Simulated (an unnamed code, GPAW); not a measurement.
## How NaTaSe2 (model structure) absorbs and reflects light

Aim: the dielectric function of NaTaSe2 (model structure), and the optical constants that follow from it. The cell was made here by substitution or stacking, whether or not such a phase is known. It was built so: All S replaced by Se and V replaced by Ta in the R3m structure of NaVS2. The cell is first relaxed with the unnamed code.

Method: DFT, PBE, plane-wave PAW (GPAW data sets), scalar-relativistic, RPA, optical limit, in GPAW 26.7.0.

## Step 1: Starting point

It takes space group R3m (No. 160, trigonal). Conventional cell: a = 3.614 Å, b = 3.614 Å, c = 22.701 Å, α = 90.00°, β = 90.00°, γ = 120.00°. Nearest to Ta lie 6 Se at 2.45 to 2.58 Å. Se has 3 Ta at 2.58 Å and 3 Na at 3.03 Å nearest. Nearest to Se lie 3 Ta at 2.45 Å and 3 Na at 3.31 Å. Nearest to Na lie 6 Se at 3.03 to 3.31 Å. All S replaced by Se and V replaced by Ta in the R3m structure of NaVS2. Farther neighbours and most contacts between anions are not listed.

Structure file:

```cif
data_structure
_symmetry_space_group_name_H-M 'R3m:H'
_symmetry_Int_Tables_number 160
_cell_length_a 3.6136
_cell_length_b 3.6136
_cell_length_c 22.7008
_cell_angle_alpha 90.000
_cell_angle_beta 90.000
_cell_angle_gamma 120.000
_cell_volume 256.71
loop_
_atom_site_label
_atom_site_type_symbol
_atom_site_symmetry_multiplicity
_atom_site_Wyckoff_symbol
_atom_site_fract_x
_atom_site_fract_y
_atom_site_fract_z
_atom_site_occupancy
Ta1 Ta 3 a 0.00000 0.00000 0.00000 1
Se1 Se 3 a 0.33333 0.66667 0.06667 1
Se2 Se 3 a 0.33333 0.66667 0.27667 1
Na1 Na 3 a 0.66667 0.33333 0.16333 1
```

## Step 2: Relaxation

Spectra hang on bond lengths, so the cell is first brought to its minimum.

This step: DFT, PBE, plane-wave PAW, default files, scalar-relativistic, relaxation (unnamed code).

Input file input.yaml:

```yaml
crystal:
  lattice:
    - [1.8067767474, 1.0431430415, 7.5669351]
    - [-1.8067767474, 1.0431430415, 7.5669351]
    - [0.0, -2.086286083, 7.5669351]
  atoms:
    - { symbol: Ta, position: [0.0, 0.0, 0.0] }
    - { symbol: Se, position: [0.6, 0.6, 0.6] }
    - { symbol: Se, position: [0.39, 0.39, 0.39] }
    - { symbol: Na, position: [0.17, 0.17, 0.17] }
kpoints:
  mp_grid: { grid: [7, 7, 7] }
scf:
  occupations: { method: fermi_dirac, width: 0.05 }
hamiltonian:
  xc: pbe
output:
  forces: true
  stress: true
relax:
  f_tol: 0.02
  max_steps: 50
  cell: {}
```

Started as:

```bash
$ dft run input.yaml --threads 1 --pin off --max-ram 4096MiB --backend cpu --events-out ev --progress --plain --runs-dir out
```

Numbers of over 12 decimals in the logs are rounded to 6 here.

Output:

```text
basis.fft_grid_basis auto: the FFT boxes are laid along the combinations [[1, 0, -1], [0, 1, -1], [0, 0, 1]] of the cell's own vectors, 3.614, 3.614 and 7.849 Å long. The dense box has 25×25×54 points. Along the cell's own vectors, as sized, it would have 54×54×54, 4.67 times as many. Of the 6 symmetry operations that the crystal satisfies within crystal.symmetry.tolerance (time reversal apart; of a slab, those that  [...]
Engine: dft, aarch64-unknown-linux-gnu
Pseudopotentials: kind: paw
Pseudopotential: Ta, paw, valence charge 13, recommended cutoff 420 eV (normal), Ta.paw
Pseudopotential: Se, paw, valence charge 16, recommended cutoff 420 eV (normal), Se.paw
Pseudopotential: Na, paw, valence charge 9, recommended cutoff 420 eV (normal), Na.paw
Functional definition: PBE
  parameter kappa = 0.804
  parameter beta = 0.066725
  exchange = pbe_x(kappa = kappa, mu = beta*pi^2/3)
  correlation = pbe_c(beta = beta)
Crystal: 4 atoms, lattice volume = 85.570 Å³
Basis set: ecut = 420 eV, 1663 PW (Γ), FFT grids on a1−a3, a2−a3, a3, exchange–correlation on 50×50×108 points (8 copies of the dense FFT grid, shifted against one another)
Bands: 33, of which v1, the nominal top of the filled ones, is band 27 counted from 1 (26 counted from 0)
Symmetry: 6 space group operations
Space group: R3m (ITA 160), of the structure as read, at distance tolerance 4.4e-5 Å
k-points: 44 of 343 (time reversal used)
Non-local potential: Ta, projectors of the file, l = 0: 3, l = 1: 2, l = 2: 2, l = 3: 1
Non-local potential: Se, projectors of the file, l = 0: 2, l = 1: 2, l = 2: 3, l = 3: 1
Non-local potential: Na, projectors of the file, l = 0: 3, l = 1: 2, l = 2: 1
PAW form: soft (Blöchl's): semilocal exchange-correlation on the pseudo side does not see the compensation charge
PAW one-centre angular grid: Ta, 590 points (default); XC on 64 Gauss nodes
PAW one-centre angular grid: Se, 590 points (default); XC on 64 Gauss nodes
PAW one-centre angular grid: Na, 110 points (default); XC on 64 Gauss nodes
Initial density: superposition of atomic densities (neutral atoms: chi_scale 0, normalization atom), corrected by the library's trained network
Initial wavefunctions: pseudopotential atomic-orbital guess
Functional: x = pbe(κ = 0.804, μ = 0.219515), c = pbe(β = 0.066725)
SCF iter   1: F=—  HF=-22359.108695 eV  |F-HF|=—  |Δ(HF+E_count)|=         —  Δρ=3.69e-3  dr2=4.06e-2  ethr=1.77e-3  ⟨swp⟩=6.0  Hψ=5676  notcnv=0
preconditioner: auto → LDOS  [metal: Δε(μ)=0.097 eV  Ē_g=9.045 eV  σ=0.050 eV  W_gap=0.45  n_scr=30 (ndim 8)  ℏωp=17.0 eV  f_vac=0.099  D(μ)=1.39/eV (n_scr^D=4)  β→1.0]
SCF iter   2: F=—  HF=-22359.108371 eV  |F-HF|=—  |Δ(HF+E_count)|=   3.24e-4  Δρ=2.27e-3  dr2=1.57e-2  ethr=7.51e-5  ⟨swp⟩=2.3  Hψ=2364  notcnv=0  defer=8
SCF iter   3: F=—  HF=-22359.105796 eV  |F-HF|=—  |Δ(HF+E_count)|=   2.57e-3  Δρ=4.98e-4  dr2=4.54e-4  ethr=2.91e-5  ⟨swp⟩=2.0  Hψ=2008  notcnv=0  defer=8
SCF iter   4: F=—  HF=-22359.105773 eV  |F-HF|=—  |Δ(HF+E_count)|=   2.32e-5  Δρ=1.19e-4  dr2=1.46e-5  ethr=8.40e-7  ⟨swp⟩=2.0  Hψ=1825  notcnv=0  defer=8
SCF iter   5: F=—  HF=-22359.105785 eV  |F-HF|=—  |Δ(HF+E_count)|=   1.16e-5  Δρ=2.73e-5  dr2=6.00e-7  ethr=2.70e-8  ⟨swp⟩=2.0  Hψ=2558  notcnv=0  defer=8
SCF iter   6: F=-22359.105785 eV  HF=-22359.105785 eV  |F-HF|=2.50e-8  |Δ(HF+E_count)|=   1.84e-7  Δρ=8.50e-6  dr2=5.05e-8  ethr=1.85e-10  ⟨swp⟩=5.0  Hψ=5567  notcnv=0
SCF 1 converged in 6 iterations: F = -22359.105785 eV  dr2 = 5.05e-8
  greatest PAW one-centre occupation: 1.000 electrons in one spin orbital (limit 2), on the Se atom at site 2 (counted from 0), in its partial waves of l = 2
relax step   1: F+E_penalty+E_count = -22359.10578472 eV  Δ(F+E_penalty+E_count) = +0.000e0 eV  max|allowed force component| = 4.398e0 eV/Å  Δτ_max = 0.0000 Å  P = +11.380 GPa  Ω = 85.570 Å³  (6 SCF iters, dr2 threshold 1.00e-7 eV, accepted)
Crystal: 4 atoms, lattice volume = 88.882 Å³
Basis set: ecut = 420 eV, 1705 PW (Γ), FFT grids on a1−a3, a2−a3, a3, exchange–correlation on 50×50×108 points (8 copies of the dense FFT grid, shifted against one another)
Initial density: handed on by an earlier stage of this run
Initial wavefunctions: those handed on with the density
iter 1 solved again at ethr=3.67e-4 eV; its pass at ethr=3.10e-3 eV (dr2=1.98e-1 eV) is discarded
SCF iter   1: F=—  HF=-22359.950133 eV  |F-HF|=—  |Δ(HF+E_count)|=         —  Δρ=1.33e-2  dr2=1.99e-1  ethr=3.67e-4  ⟨swp⟩=1.0  Hψ=7681  notcnv=0
preconditioner: auto → LDOS  [metal: Δε(μ)=0.108 eV  Ē_g=8.606 eV  σ=0.050 eV  W_gap=0.48  n_scr=30 (ndim 8)  ℏωp=16.7 eV  f_vac=0.075  D(μ)=0.91/eV (n_scr^D=2)  β→1.0]
SCF iter   2: F=—  HF=-22359.950430 eV  |F-HF|=—  |Δ(HF+E_count)|=   2.97e-4  Δρ=8.81e-3  dr2=2.26e-1  ethr=3.67e-4  ⟨swp⟩=3.6  Hψ=3078  notcnv=0
SCF iter   3: F=—  HF=-22359.895555 eV  |F-HF|=—  |Δ(HF+E_count)|=   5.49e-2  Δρ=1.18e-3  dr2=2.69e-3  ethr=3.67e-4  ⟨swp⟩=3.0  Hψ=2269  notcnv=0
SCF iter   4: F=—  HF=-22359.895626 eV  |F-HF|=—  |Δ(HF+E_count)|=   7.13e-5  Δρ=3.93e-4  dr2=1.80e-4  ethr=4.98e-6  ⟨swp⟩=2.1  Hψ=1938  notcnv=0
SCF iter   5: F=—  HF=-22359.895645 eV  |F-HF|=—  |Δ(HF+E_count)|=   1.91e-5  Δρ=7.49e-5  dr2=3.98e-6  ethr=3.33e-7  ⟨swp⟩=2.1  Hψ=2440  notcnv=0
SCF iter   6: F=—  HF=-22359.895647 eV  |F-HF|=—  |Δ(HF+E_count)|=   1.18e-6  Δρ=2.19e-5  dr2=4.93e-7  ethr=7.41e-10  ⟨swp⟩=5.0  Hψ=6249  notcnv=0
SCF iter   7: F=-22359.895647 eV  HF=-22359.895647 eV  |F-HF|=1.69e-8  |Δ(HF+E_count)|=   1.05e-7  Δρ=7.43e-6  dr2=5.38e-8  ethr=7.41e-10  ⟨swp⟩=4.2  Hψ=4984  notcnv=0
SCF 2 converged in 7 iterations: F = -22359.895647 eV  dr2 = 5.38e-8
  greatest PAW one-centre occupation: 1.000 electrons in one spin orbital (limit 2), on the Se atom at site 1 (counted from 0), in its partial waves of l = 2
relax step   2: F+E_penalty+E_count = -22359.89564663 eV  Δ(F+E_penalty+E_count) = -7.899e-1 eV  max|allowed force component| = 6.586e-1 eV/Å  Δτ_max = 0.1949 Å  P = -0.964 GPa  Ω = 88.882 Å³  energy of the carried Pulay correction = -4.543e-4 eV  (7 SCF iters, dr2 threshold 4.00e-7 eV, accepted)
Crystal: 4 atoms, lattice volume = 87.596 Å³
Basis set: ecut = 420 eV, 1675 PW (Γ), FFT grids on a1−a3, a2−a3, a3, exchange–correlation on 50×50×108 points (8 copies of the dense FFT grid, shifted against one another)
iter 1 solved again at ethr=2.73e-5 eV; its pass at ethr=3.10e-3 eV (dr2=1.47e-2 eV) is discarded
SCF iter   1: F=—  HF=-22359.938464 eV  |F-HF|=—  |Δ(HF+E_count)|=         —  Δρ=3.60e-3  dr2=1.50e-2  ethr=2.73e-5  ⟨swp⟩=1.0  Hψ=6701  notcnv=0
preconditioner: auto → LDOS  [metal: Δε(μ)=0.062 eV  Ē_g=8.547 eV  σ=0.050 eV  W_gap=0.30  n_scr=30 (ndim 8)  ℏωp=16.8 eV  f_vac=0.069  D(μ)=0.96/eV (n_scr^D=2)  β→1.0]
SCF iter   2: F=—  HF=-22359.937884 eV  |F-HF|=—  |Δ(HF+E_count)|=   5.80e-4  Δρ=2.10e-3  dr2=1.52e-2  ethr=2.73e-5  ⟨swp⟩=2.4  Hψ=2784  notcnv=0
SCF iter   3: F=—  HF=-22359.934860 eV  |F-HF|=—  |Δ(HF+E_count)|=   3.02e-3  Δρ=2.83e-4  dr2=1.96e-4  ethr=2.73e-5  ⟨swp⟩=2.0  Hψ=2031  notcnv=0
SCF iter   4: F=—  HF=-22359.934822 eV  |F-HF|=—  |Δ(HF+E_count)|=   3.79e-5  Δρ=8.02e-5  dr2=3.61e-6  ethr=3.62e-7  ⟨swp⟩=2.0  Hψ=1804  notcnv=0
SCF iter   5: F=—  HF=-22359.934824 eV  |F-HF|=—  |Δ(HF+E_count)|=   2.16e-6  Δρ=1.82e-5  dr2=7.66e-7  ethr=7.41e-10  ⟨swp⟩=5.0  Hψ=5450  notcnv=0
SCF iter   6: F=-22359.934824 eV  HF=-22359.934824 eV  |F-HF|=1.29e-8  |Δ(HF+E_count)|=   4.18e-8  Δρ=3.75e-6  dr2=2.02e-8  ethr=7.41e-10  ⟨swp⟩=4.0  Hψ=4844  notcnv=0
SCF 3 converged in 6 iterations: F = -22359.934824 eV  dr2 = 2.02e-8
relax step   3: F+E_penalty+E_count = -22359.93482383 eV  Δ(F+E_penalty+E_count) = -3.918e-2 eV  max|allowed force component| = 3.256e-1 eV/Å  Δτ_max = 0.0463 Å  P = -1.164 GPa  Ω = 87.596 Å³  energy of the carried Pulay correction = -2.800e-4 eV  (6 SCF iters, dr2 threshold 4.00e-7 eV, accepted)
[...]
relax step   4: F+E_penalty+E_count = -22359.96727847 eV  Δ(F+E_penalty+E_count) = -3.245e-2 eV  max|allowed force component| = 1.453e-1 eV/Å  Δτ_max = 0.0926 Å  P = -0.030 GPa  Ω = 84.036 Å³  energy of the carried Pulay correction = +2.164e-4 eV  (6 SCF iters, dr2 threshold 4.00e-7 eV, accepted)
[...]
relax step   5: F+E_penalty+E_count = -22359.97016873 eV  Δ(F+E_penalty+E_count) = -2.890e-3 eV  max|allowed force component| = 2.270e-2 eV/Å  Δτ_max = 0.0227 Å  P = +0.003 GPa  Ω = 84.646 Å³  energy of the carried Pulay correction = +1.298e-4 eV  (5 SCF iters, dr2 threshold 4.00e-7 eV, accepted)
[...]
relax step   6: F+E_penalty+E_count = -22359.97025798 eV  Δ(F+E_penalty+E_count) = -8.925e-5 eV  max|allowed force component| = 2.160e-3 eV/Å  Δτ_max = 0.0045 Å  P = -0.010 GPa  Ω = 84.601 Å³  energy of the carried Pulay correction = +1.363e-4 eV  (5 SCF iters, dr2 threshold 3.22e-8 eV, accepted)
Basis set: ecut = 420 eV, 1621 PW (Γ), FFT grids on a1−a3, a2−a3, a3, exchange–correlation on 48×48×108 points (8 copies of the dense FFT grid, shifted against one another)
Initial wavefunctions: pseudopotential atomic-orbital guess (no wavefunctions were taken with the density)
iter 1 solved again at ethr=3.55e-8 eV; its pass at ethr=3.10e-3 eV (dr2=1.92e-5 eV) is discarded
SCF iter   1: F=—  HF=-22359.969331 eV  |F-HF|=—  |Δ(HF+E_count)|=         —  Δρ=2.48e-4  dr2=1.51e-6  ethr=3.55e-8  ⟨swp⟩=3.1  Hψ=9606  notcnv=0
preconditioner: auto → LDOS  [metal: Δε(μ)=0.049 eV  Ē_g=8.653 eV  σ=0.050 eV  W_gap=0.24  n_scr=30 (ndim 8)  ℏωp=17.1 eV  f_vac=0.060  D(μ)=1.08/eV (n_scr^D=2)  β→1.0]
SCF iter   2: F=—  HF=-22359.970157 eV  |F-HF|=—  |Δ(HF+E_count)|=   8.25e-4  Δρ=1.22e-5  dr2=9.09e-7  ethr=2.81e-9  ⟨swp⟩=2.0  Hψ=1998  notcnv=0
SCF iter   3: F=—  HF=-22359.970156 eV  |F-HF|=—  |Δ(HF+E_count)|=   6.47e-7  Δρ=8.18e-6  dr2=6.11e-8  ethr=1.68e-9  ⟨swp⟩=2.0  Hψ=1745  notcnv=0
SCF iter   4: F=—  HF=-22359.970156 eV  |F-HF|=—  |Δ(HF+E_count)|=   4.91e-7  Δρ=1.99e-6  dr2=9.50e-9  ethr=1.13e-10  ⟨swp⟩=2.3  Hψ=2543  notcnv=0
SCF iter   5: F=—  HF=-22359.970156 eV  |F-HF|=—  |Δ(HF+E_count)|=   1.23e-8  Δρ=6.50e-7  dr2=1.30e-9  ethr=1.76e-11  ⟨swp⟩=2.0  Hψ=1739  notcnv=0
SCF iter   6: F=—  HF=-22359.970156 eV  |F-HF|=—  |Δ(HF+E_count)|=  8.37e-10  Δρ=1.27e-7  dr2=7.63e-11  ethr=2.41e-12  ⟨swp⟩=2.1  Hψ=1822  notcnv=0
SCF iter   7: F=-22359.970156 eV  HF=-22359.970156 eV  |F-HF|=7.28e-12  |Δ(HF+E_count)|=  2.18e-11  Δρ=2.68e-8  dr2=8.18e-13  ethr=1.00e-12  ⟨swp⟩=4.0  Hψ=4694  notcnv=0
SCF 7 converged in 7 iterations: F = -22359.970156 eV  dr2 = 8.18e-13
relax step   7: F+E_penalty+E_count = -22359.97015637 eV  Δ(F+E_penalty+E_count) = +1.016e-4 eV  max|allowed force component| = 2.169e-3 eV/Å  Δτ_max = 0.0000 Å  P = -0.014 GPa  Ω = 84.601 Å³  stress off target by 1.45e-2 GPa  SCF on the basis re-selected at this cell (its energy is not comparable with the rows above)  (7 SCF iters)
basis re-selected at this cell: Δ(F+E_penalty+E_count) = +1.016e-4 eV, ΔP = -0.004 GPa vs the last step (what re-selecting the basis moved, of the pressure what is left beyond the Pulay correction that the steps carried, after the strain that the cell walked since its last selection, with what the two solves' SCF thresholds leave and, on support functions, any second-order correction that the steps lacked; it is no measure of the basis error at this ecutwfc). The dense FFT grid was sized anew with the basis: this SCF ran on 24×24×54 points, the steps before it on 25×25×54, so part of this shift can come from that change (see relax.cell in the input reference). [rest of the remark cut]
SCF converged after 7 iterations
Free energy (F): -22359.970156 eV
Harris-Foulkes:  -22359.970156 eV  (|F-HF|=7.28e-12)
Internal energy: -22359.961040 eV  (E = F + TS)
E sigma→0 (E₀):  -22359.965598 eV
Entropy (-TS):   -0.009117 eV (-2.279 meV/atom)
Fermi energy:    11.159992 eV
--- Per-component energies (eV) ---
  E_band       = -1083.330514
  E_kinetic    = 726.265091
  E_local      = -6970.134687  (includes V_loc(G=0)·N_el)
  E_nonlocal   = -1062.578880
  E_hartree    = 3195.120090
  E_xc         = -467.379941
  E_vxc        = -452.661123  (∫ρ·V_xc dr)
  E_paw        = -12482.140522  (= ΣΔE_a)
  E_vpaw       = 285.539925  (= ΣTr[D̂ρ^β])
  E_aug_tail   = -0.001073  (compensation charges beyond the density's cutoff)
  E_ewald      = -5299.111117
  E_smearing   = -0.009117  (= −TS)
  E_closure    = -0.000000  (closes the sum)
  Σ components = -22359.970156   (vs F -22359.970156, Δ=0.00e0)
--- Forces (eV/Å), atoms counted from 1 ---
  atom   1  Ta    -0.00000000    -0.00000000     0.00002965
  atom   2  Se     0.00000000     0.00000000    -0.00021256
  atom   3  Se    -0.00000000    -0.00000000    -0.00198621
  atom   4  Na    -0.00000000     0.00000000     0.00216926
  max |Σ_I F_I| component: 1.51e-7 eV/Å
--- Stress (GPa, compression-positive) ---
       -0.014455       0.000000      -0.000000
        0.000000      -0.014455      -0.000000
       -0.000000      -0.000000      -0.012372
  P = ⅓ Tr σ = -0.0138 GPa (-0.138 kbar)
--- Relaxed structure (6 steps of the walk, 6 accepted, 1 SCFs on fresh bases) ---
  F+E_penalty+E_count = -22359.97015637 eV   max|allowed force component| = 2.169e-3 eV/Å   (the final SCF, on the basis selected at the relaxed cell)
  cell:  # Å, volume = 84.6005 Å³
    - [1.785363, 1.030780, 7.661771]
    - [-1.785363, 1.030780, 7.661771]
    - [0, -2.061560, 7.661771]
  atoms:
    - { symbol: Ta, position: [-0.0015117, -0.0015117, -0.0015117] }
    - { symbol: Se, position: [0.593135, 0.593135, 0.593135] }
    - { symbol: Se, position: [0.403715, 0.403715, 0.403715] }
    - { symbol: Na, position: [0.164662, 0.164662, 0.164662] }
```

Run time: 61 s. Hardware: 1 thread of Arm Neoverse V2, shared host; peak memory 0.39 GiB.

The steps of the relaxation:

```csv
step,energy less that of the first step (eV),largest force component (eV/Å),pressure (GPa),volume (Å³)
1,0.0000,4.3976,11.38,85.57
2,-0.7899,0.6586,-0.96,88.88
3,-0.8290,0.3256,-1.16,87.60
4,-0.8615,0.1453,-0.03,84.04
5,-0.8644,0.0227,0.00,84.65
6,-0.8645,0.0022,-0.01,84.60
7*,-0.8644,0.0022,-0.01,84.60
```

Relaxation steps marked * repeat the geometry before them on a plane-wave basis chosen anew for their cell, so energy and pressure can jump there.

The run keeps the 6 symmetry operations that it works with, so distortions that break them were not tested.

```csv
"conventional cell, symmetrised",before,after,change
a (Å),3.614,3.571,-1.2 %
b (Å),3.614,3.571,-1.2 %
c (Å),22.701,22.985,+1.3 %
volume (Å³/atom),21.39,21.15,-1.1 %
```

The atoms that moved most (Å, as changes of fractional coordinates times the final cell):

```csv
atom,dx,dy,dz,length
Se3,0.000,0.000,0.315,0.315
Se2,0.000,0.000,-0.158,0.158
Na4,0.000,0.000,-0.123,0.123
Ta1,0.000,0.000,-0.035,0.035
```

Final coordinates:

```
Ta Se Na
1.0
     1.78536    1.03078    7.66177
    -1.78536    1.03078    7.66177
     0.00000   -2.06156    7.66177
Ta Se Na
1 2 1
Direct
  0.99849 0.99849 0.99849
  0.59313 0.59313 0.59313
  0.40371 0.40371 0.40371
  0.16466 0.16466 0.16466
```

The relaxation ends with a largest force component of 0.0022 eV/Å and a pressure of -0.01 GPa.

(Part 1 of 2 ends here.)

[Machine, clock and banner lines and Python warnings are left out of the logs.]

[Logs are printed without paths, hosts, clocks, repeated set-up lines and the standing remarks that a program may print on its own settings, such as how far it seeks lower states.]

[Hosts, paths, dates, database ids (printed as entryN), source tags and the programs' standing remarks are cut or masked in the printed files.]
